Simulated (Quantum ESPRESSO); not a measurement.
# LiF (Fm-3m): phonons against volume, part 2 of 8

Which modes of LiF drive its thermal expansion?

Experimental results on record:
- volume expansion coefficient 99.6 1e-6/K and heat capacity C_P per formula unit 42 J/mol/K near room temperature (given in “High-Throughput Prediction of Finite-Temperature Properties using the Quasi-Harmonic Approximation”, 2016, arXiv:1603.06924)
- volume expansion coefficient 106.5 1e-6/K near room temperature (given in “Descriptors for thermal expansion in solids”, 2017, arXiv:1701.03966)

Quantum ESPRESSO 7.5; DFT LDA, scalar-relativistic, plane waves, GBRV ultrasoft pseudopotentials.

So far. Step 2 (A first coarse run): The start is under -6.2 GPa at this level and looks like an insulator or semiconductor on this mesh.

**3. Finding the static equilibrium**

The vibrations must be taken about the equilibrium of this functional, not about the starting cell, so the structure is relaxed.

relax.in

```
&CONTROL
  calculation   = 'vc-relax'
  prefix        = 'x'
  outdir        = './tmp'
  pseudo_dir    = './pseudo'
  tprnfor       = .true.
  tstress       = .true.
  forc_conv_thr = 2.0d-05
  etot_conv_thr = 1.0d-07
  nstep         = 40
/
&SYSTEM
  ibrav       = 0
  nat         = 2
  ntyp        = 2
  ecutwfc     = 45.0
  ecutrho     = 270.0
  occupations = 'fixed'
  nbnd        = 7
/
&ELECTRONS
  conv_thr         = 1.0d-11
  mixing_beta      = 0.7
  electron_maxstep = 100
/
&IONS
/
&CELL
  press_conv_thr = 0.1
/
ATOMIC_SPECIES
 Li      6.9400  Li.upf
 F      18.9984  F.upf
CELL_PARAMETERS angstrom
     0.000000000    2.014000000    2.014000000
     2.014000000    0.000000000    2.014000000
     2.014000000    2.014000000    0.000000000
ATOMIC_POSITIONS crystal
 Li     0.000000000   0.000000000   0.000000000
 F      0.500000000   0.500000000   0.500000000
K_POINTS automatic
 10 10 10 0 0 0
```

The run is started by

```console
> OMP_NUM_THREADS=1 mpirun -n 8 pw.x -nk 8 -in relax.in > relax.out
```

Log:

```text
[banner, memory and clock lines left out]
Program PWSCF v.7.5

     Message from routine setup:
     using ibrav=0 with symmetry is DISCOURAGED, use correct ibrav instead

     G-vector sticks info

     bravais-lattice index     =            0
     lattice parameter (alat)  =       5.3824  a.u.
     unit-cell volume          =     110.2567 (a.u.)^3
     number of atoms/cell      =            2
     number of atomic types    =            2
     number of electrons       =        10.00
     number of Kohn-Sham states=            7
     kinetic-energy cutoff     =      45.0000  Ry
     charge density cutoff     =     270.0000  Ry
     scf convergence threshold =      1.0E-11
     mixing beta               =       0.7000
     number of iterations used =            8  plain     mixing
     energy convergence thresh.=      1.0E-07
     force convergence thresh. =      2.0E-05
     press convergence thresh. =      1.0E-01
     Exchange-correlation=  SLA  PZ   NOGX NOGC
                           (   1   1   0   0   0   0   0)
     nstep                     =           40

     celldm(1)=   5.382367  celldm(2)=   0.000000  celldm(3)=   0.000000
     celldm(4)=   0.000000  celldm(5)=   0.000000  celldm(6)=   0.000000

     crystal axes: (cart. coord. in units of alat)
               a(1) = (   0.000000   0.707107   0.707107 )
               a(2) = (   0.707107   0.000000   0.707107 )
               a(3) = (   0.707107   0.707107   0.000000 )

     reciprocal axes: (cart. coord. in units 2 pi/alat)
               b(1) = ( -0.707107  0.707107  0.707107 )
               b(2) = (  0.707107 -0.707107  0.707107 )
               b(3) = (  0.707107  0.707107 -0.707107 )

     PseudoPot. # 1 for Li read from file:
     ./pseudo/Li.upf
     Pseudo is Ultrasoft, Zval =  3.0
     Using radial grid of  751 points,  5 beta functions with:
                l(1) =   0
                l(2) =   0
                l(3) =   0
                l(4) =   1
                l(5) =   1
     Q(r) pseudized with 10 coefficients,  rinner =    1.150   1.150   1.150

     PseudoPot. # 2 for F  read from file:
     ./pseudo/F.upf
     Pseudo is Ultrasoft, Zval =  7.0
     Using radial grid of  799 points,  4 beta functions with:
                l(1) =   0
                l(2) =   0
                l(3) =   1
                l(4) =   1
     Q(r) pseudized with  8 coefficients,  rinner =    0.950   0.950   0.950

     atomic species   valence    mass     pseudopotential
     Li                3.00     6.94000     Li( 1.00)
     F                 7.00    18.99840     F ( 1.00)

     48 Sym. Ops., with inversion, found

   Cartesian axes

     site n.     atom                  positions (alat units)
         1        Li     tau(   1) = (   0.0000000   0.0000000   0.0000000  )
         2        F      tau(   2) = (   0.7071068   0.7071068   0.7071068  )

     number of k points=    47
                       cart. coord. in units 2pi/alat
        k(    1) = (   0.0000000   0.0000000   0.0000000), wk =   0.0020000
        k(    2) = (   0.0707107   0.0707107  -0.0707107), wk =   0.0160000
        k(    3) = (   0.1414214   0.1414214  -0.1414214), wk =   0.0160000
        k(    4) = (   0.2121320   0.2121320  -0.2121320), wk =   0.0160000
        k(    5) = (   0.2828427   0.2828427  -0.2828427), wk =   0.0160000
        k(    6) = (  -0.3535534  -0.3535534   0.3535534), wk =   0.0080000
        k(    7) = (   0.1414214  -0.0000000   0.0000000), wk =   0.0120000
        k(    8) = (   0.2121320   0.0707107  -0.0707107), wk =   0.0480000
        k(    9) = (   0.2828427   0.1414214  -0.1414214), wk =   0.0480000
        k(   10) = (   0.3535534   0.2121320  -0.2121320), wk =   0.0480000
        k(   11) = (  -0.2828427  -0.4242641   0.4242641), wk =   0.0480000
        k(   12) = (  -0.2121320  -0.3535534   0.3535534), wk =   0.0480000
        k(   13) = (  -0.1414214  -0.2828427   0.2828427), wk =   0.0480000
        k(   14) = (  -0.0707107  -0.2121320   0.2121320), wk =   0.0480000
        k(   15) = (   0.0000000  -0.1414214   0.1414214), wk =   0.0240000
        k(   16) = (   0.2828427  -0.0000000   0.0000000), wk =   0.0120000
[...]
Dense  grid:     8363 G-vectors     FFT dimensions: (  30,  30,  30)

     Smooth grid:     4573 G-vectors     FFT dimensions: (  24,  24,  24)

     Initial potential from superposition of free atoms

     starting charge       9.5492, renormalised to      10.0000
     Starting wfcs are    9 randomized atomic wfcs

     per-process dynamical memory:    12.0 Mb

     Self-consistent Calculation

     iteration #  1     ecut=    45.00 Ry     beta= 0.70
     Davidson diagonalization with overlap
     ethr =  1.00E-02,  avg # of iterations =  3.1

     Threshold (ethr) on eigenvalues was too large:
     Diagonalizing with lowered threshold

     Davidson diagonalization with overlap
     ethr =  3.75E-04,  avg # of iterations =  1.6

     total energy              =     -63.12904132 Ry
     estimated scf accuracy    <       0.03942410 Ry

     iteration #  2     ecut=    45.00 Ry     beta= 0.70
     Davidson diagonalization with overlap
     ethr =  3.94E-04,  avg # of iterations =  2.0

     total energy              =     -63.13362138 Ry
     estimated scf accuracy    <       0.01615944 Ry

     iteration #  3     ecut=    45.00 Ry     beta= 0.70
     Davidson diagonalization with overlap
     ethr =  1.62E-04,  avg # of iterations =  2.0

     total energy              =     -63.13782342 Ry
     estimated scf accuracy    <       0.00108722 Ry

     iteration #  4     ecut=    45.00 Ry     beta= 0.70
     Davidson diagonalization with overlap
     ethr =  1.09E-05,  avg # of iterations =  3.0

     total energy              =     -63.13800968 Ry
     estimated scf accuracy    <       0.00000538 Ry

     iteration #  5     ecut=    45.00 Ry     beta= 0.70
     Davidson diagonalization with overlap
     ethr =  5.38E-08,  avg # of iterations =  3.4

     total energy              =     -63.13801491 Ry
     estimated scf accuracy    <       0.00000194 Ry

     iteration #  6     ecut=    45.00 Ry     beta= 0.70
     Davidson diagonalization with overlap
     ethr =  1.94E-08,  avg # of iterations =  2.0

     total energy              =     -63.13801528 Ry
     estimated scf accuracy    <          8.8E-10 Ry

     iteration #  7     ecut=    45.00 Ry     beta= 0.70
     Davidson diagonalization with overlap
     ethr =  8.79E-12,  avg # of iterations =  4.8

     total energy              =     -63.13801529 Ry
     estimated scf accuracy    <          9.2E-10 Ry

     iteration #  8     ecut=    45.00 Ry     beta= 0.70
[...]
PseudoPot. # 2 for F  read from file:
     ./pseudo/F.upf
     Pseudo is Ultrasoft, Zval =  7.0
     Using radial grid of  799 points,  4 beta functions with:
                l(1) =   0
                l(2) =   0
                l(3) =   1
                l(4) =   1
     Q(r) pseudized with  8 coefficients,  rinner =    0.950   0.950   0.950

     atomic species   valence    mass     pseudopotential
     Li                3.00     6.94000     Li( 1.00)
     F                 7.00    18.99840     F ( 1.00)

     48 Sym. Ops., with inversion, found

   Cartesian axes

     site n.     atom                  positions (alat units)
         1        Li     tau(   1) = (   0.0000000   0.0000000  -0.0000000  )
         2        F      tau(   2) = (   0.6867312   0.6867312   0.6867312  )

     number of k points=    47
                       cart. coord. in units 2pi/alat
[...]
k(   40) = (  -0.0000000  -0.2912348   0.4368522), wk =   0.0480000
        k(   41) = (  -0.1456174  -0.5824695   0.7280869), wk =   0.0480000
        k(   42) = (  -0.0728087  -0.5096608   0.6552782), wk =   0.0960000
        k(   43) = (  -0.0000000  -0.4368522   0.5824695), wk =   0.0480000
        k(   44) = (  -0.7280869   0.1456174   0.0000000), wk =   0.0240000
        k(   45) = (  -0.1456174  -0.4368522   0.7280869), wk =   0.0480000
        k(   46) = (  -0.0728087  -0.3640435   0.6552782), wk =   0.0480000
        k(   47) = (  -0.7280869   0.2912348   0.0000000), wk =   0.0240000

     Dense  grid:     7631 G-vectors     FFT dimensions: (  27,  27,  27)

     Smooth grid:     4111 G-vectors     FFT dimensions: (  24,  24,  24)

     Initial potential from superposition of free atoms

     starting charge       9.5492, renormalised to      10.0000
     Starting wfcs are    9 randomized atomic wfcs

     per-process dynamical memory:    12.1 Mb

     Self-consistent Calculation

[...]
total energy              =     -63.13996534 Ry
[...]
iteration #  4     ecut=    45.00 Ry     beta= 0.70
     Davidson diagonalization with overlap
     ethr =  1.03E-05,  avg # of iterations =  2.1

     total energy              =     -63.14013644 Ry
     estimated scf accuracy    <       0.00000775 Ry

     iteration #  5     ecut=    45.00 Ry     beta= 0.70
     Davidson diagonalization with overlap
     ethr =  7.75E-08,  avg # of iterations =  3.3

     total energy              =     -63.14014370 Ry
     estimated scf accuracy    <       0.00000299 Ry

     iteration #  6     ecut=    45.00 Ry     beta= 0.70
     Davidson diagonalization with overlap
     ethr =  2.99E-08,  avg # of iterations =  2.0

     total energy              =     -63.14014431 Ry
     estimated scf accuracy    <          8.0E-10 Ry

     iteration #  7     ecut=    45.00 Ry     beta= 0.70
     Davidson diagonalization with overlap
     ethr =  7.99E-12,  avg # of iterations =  4.7

     total energy              =     -63.14014431 Ry
     estimated scf accuracy    <          8.1E-10 Ry

     iteration #  8     ecut=    45.00 Ry     beta= 0.70
     Davidson diagonalization with overlap
     ethr =  7.99E-12,  avg # of iterations =  1.0

     total energy              =     -63.14014431 Ry
     estimated scf accuracy    <          1.1E-10 Ry

     iteration #  9     ecut=    45.00 Ry     beta= 0.70
     Davidson diagonalization with overlap
     ethr =  1.15E-12,  avg # of iterations =  2.0

     total energy              =     -63.14014431 Ry
     estimated scf accuracy    <          1.2E-12 Ry

     iteration # 10     ecut=    45.00 Ry     beta= 0.70
     Davidson diagonalization with overlap
     ethr =  1.00E-13,  avg # of iterations =  1.9

     total energy              =     -63.14014431 Ry
     estimated scf accuracy    <          8.9E-13 Ry

     iteration # 11     ecut=    45.00 Ry     beta= 0.70
     Davidson diagonalization with overlap
     ethr =  1.00E-13,  avg # of iterations =  1.0

     End of self-consistent calculation

          k = 0.0000 0.0000 0.0000 (   531 PWs)   bands (ev):

[...]
k = 0.1456-0.0000 0.0000 (   532 PWs)   bands (ev):

[...]
k = 0.2184 0.0728-0.0728 (   518 PWs)   bands (ev):

[...]
k = 0.2912 0.1456-0.1456 (   517 PWs)   bands (ev):

[...]
k = 0.3640 0.2184-0.2184 (   513 PWs)   bands (ev):

[...]
k = 0.0000-0.1456 0.1456 (   527 PWs)   bands (ev):

[...]
k = 0.2912-0.0000 0.0000 (   524 PWs)   bands (ev):

[...]
k = 0.3640 0.0728-0.0728 (   522 PWs)   bands (ev):

[...]
k = 0.4369 0.1456-0.1456 (   517 PWs)   bands (ev):

[...]
k = 0.0000-0.2912 0.2912 (   515 PWs)   bands (ev):

[...]
k = 0.4369-0.0000 0.0000 (   508 PWs)   bands (ev):

[...]
k = 0.5097 0.0728-0.0728 (   513 PWs)   bands (ev):

[...]
k = 0.5825-0.0000 0.0000 (   508 PWs)   bands (ev):

[...]
k = 0.0000-0.5825 0.5825 (   510 PWs)   bands (ev):

[...]
k =-0.7281 0.0000 0.0000 (   524 PWs)   bands (ev):

[...]
k = 0.2912 0.1456 0.0000 (   522 PWs)   bands (ev):

[...]
k = 0.3640 0.2184-0.0728 (   518 PWs)   bands (ev):

[...]
k = 0.4369 0.1456-0.0000 (   517 PWs)   bands (ev):

[...]
k =-0.1456-0.4369 0.5825 (   510 PWs)   bands (ev):

[...]
k =-0.0728-0.3640 0.5097 (   512 PWs)   bands (ev):

[...]
k =-0.0000-0.2912 0.4369 (   518 PWs)   bands (ev):

   -38.2479 -18.0653  -1.0263  -0.3424   0.7792  13.9027  17.2594

          k =-0.1456-0.5825 0.7281 (   512 PWs)   bands (ev):

   -38.2328 -17.8874  -1.8046  -0.1199   0.2384  15.5502  17.4676

          k =-0.0728-0.5097 0.6553 (   508 PWs)   bands (ev):

   -38.2247 -17.8323  -1.7947  -0.5155   0.2659  15.9877  16.8469

          k =-0.0000-0.4369 0.5825 (   515 PWs)   bands (ev):

   -38.2250 -17.8584  -1.4288  -0.8962   0.4104  15.6174  16.5337

          k =-0.7281 0.1456 0.0000 (   500 PWs)   bands (ev):

   -38.2228 -17.7871  -2.1309  -0.2390   0.1171  16.4464  17.2030

          k =-0.1456-0.4369 0.7281 (   507 PWs)   bands (ev):

   -38.2287 -17.8874  -1.4198  -0.7361   0.4136  15.4280  16.8260

          k =-0.0728-0.3640 0.6553 (   512 PWs)   bands (ev):

   -38.2240 -17.8469  -1.3000  -1.0702   0.3680  15.8290  16.6799

          k =-0.7281 0.2912 0.0000 (   512 PWs)   bands (ev):

   -38.2216 -17.8109  -1.6000  -0.8819   0.2702  16.4797  16.6907

     highest occupied, lowest unoccupied level (ev):     1.1956   10.8372

!    total energy              =     -63.14014431 Ry
     estimated scf accuracy    <          7.8E-14 Ry

     The total energy is the sum of the following terms:
     one-electron contribution =     -24.97225869 Ry
     hartree contribution      =      16.54569428 Ry
     xc contribution           =     -12.55035124 Ry
     ewald contribution        =     -42.16322866 Ry

     convergence has been achieved in  11 iterations

     Forces acting on atoms (cartesian axes, Ry/au):

     atom    1 type  1   force =    -0.00000000   -0.00000000    0.00000000
     atom    2 type  2   force =    -0.00000000   -0.00000000    0.00000000

     Total force =     0.000000     Total SCF correction =     0.000000

     Computing stress (Cartesian axis) and pressure

          total   stress  (Ry/bohr**3)                   (kbar)     P=       -0.09
  -0.00000062   0.00000000   0.00000000           -0.09        0.00        0.00
   0.00000000  -0.00000062   0.00000000            0.00       -0.09        0.00
   0.00000000   0.00000000  -0.00000062            0.00        0.00       -0.09

     XML data file, charge density, pseudopotentials, collected wavefunctions
```

The job ended after 2.9 s (8 MPI ranks of Arm Neoverse V2, shared host; 22 s of CPU time).

The steps of the relaxation:

| step | energy less that of the first step (eV) | largest force (eV/Å) | volume (Å³) |
| --- | --- | --- | --- |
| 1 | 0.0000 | 0.0000 | 16.34 |
| 2 | -0.0173 | 0.0000 | 15.82 |
| 3 | -0.0289 | 0.0000 | 15.06 |
| 4 | -0.0291 | 0.0000 | 14.96 |
| 5 | -0.0291 | 0.0000 | 14.97 |
| 6 | -0.0290 | 0.0000 | 14.97 |

| conventional cell, symmetrised | before | after | change |
| --- | --- | --- | --- |
| a (Å) | 4.028 | 3.912 | -2.9 % |
| b (Å) | 4.028 | 3.912 | -2.9 % |
| c (Å) | 4.028 | 3.912 | -2.9 % |
| volume (Å³/atom) | 8.17 | 7.48 | -8.4 % |

Final coordinates:

```cif
data_structure
_symmetry_space_group_name_H-M 'P 1'
_symmetry_Int_Tables_number 1
_cell_length_a 2.7662
_cell_length_b 2.7662
_cell_length_c 2.7662
_cell_angle_alpha 60.000
_cell_angle_beta 60.000
_cell_angle_gamma 60.000
_cell_volume 14.97
loop_
_atom_site_label
_atom_site_type_symbol
_atom_site_fract_x
_atom_site_fract_y
_atom_site_fract_z
_atom_site_occupancy
Li1 Li 0.00000 0.00000 0.00000 1
F2 F 0.50000 0.50000 0.50000 1
```

This step gave:

```
volume per atom   : 7.483 Å³
pressure          : -0.009 GPa
gap on the k-mesh : 9.642 eV
```

After the last step pw.x solved the final cell once more on a basis chosen for it, which moves the energy without moving the atoms.

(Continued in part 3 of 8.)

[Logs are printed without paths, hosts, clocks, repeated set-up lines and the standing remarks that a program may print on its own settings, such as how far it seeks lower states.]

[Hosts, paths, dates, database ids (printed as entryN), source tags and the programs' standing remarks are cut or masked in the printed files.]

[A step with changed settings may run another functional than the one named; its input shows which.]

[Of the runs on displaced cells, only some may be shown.]
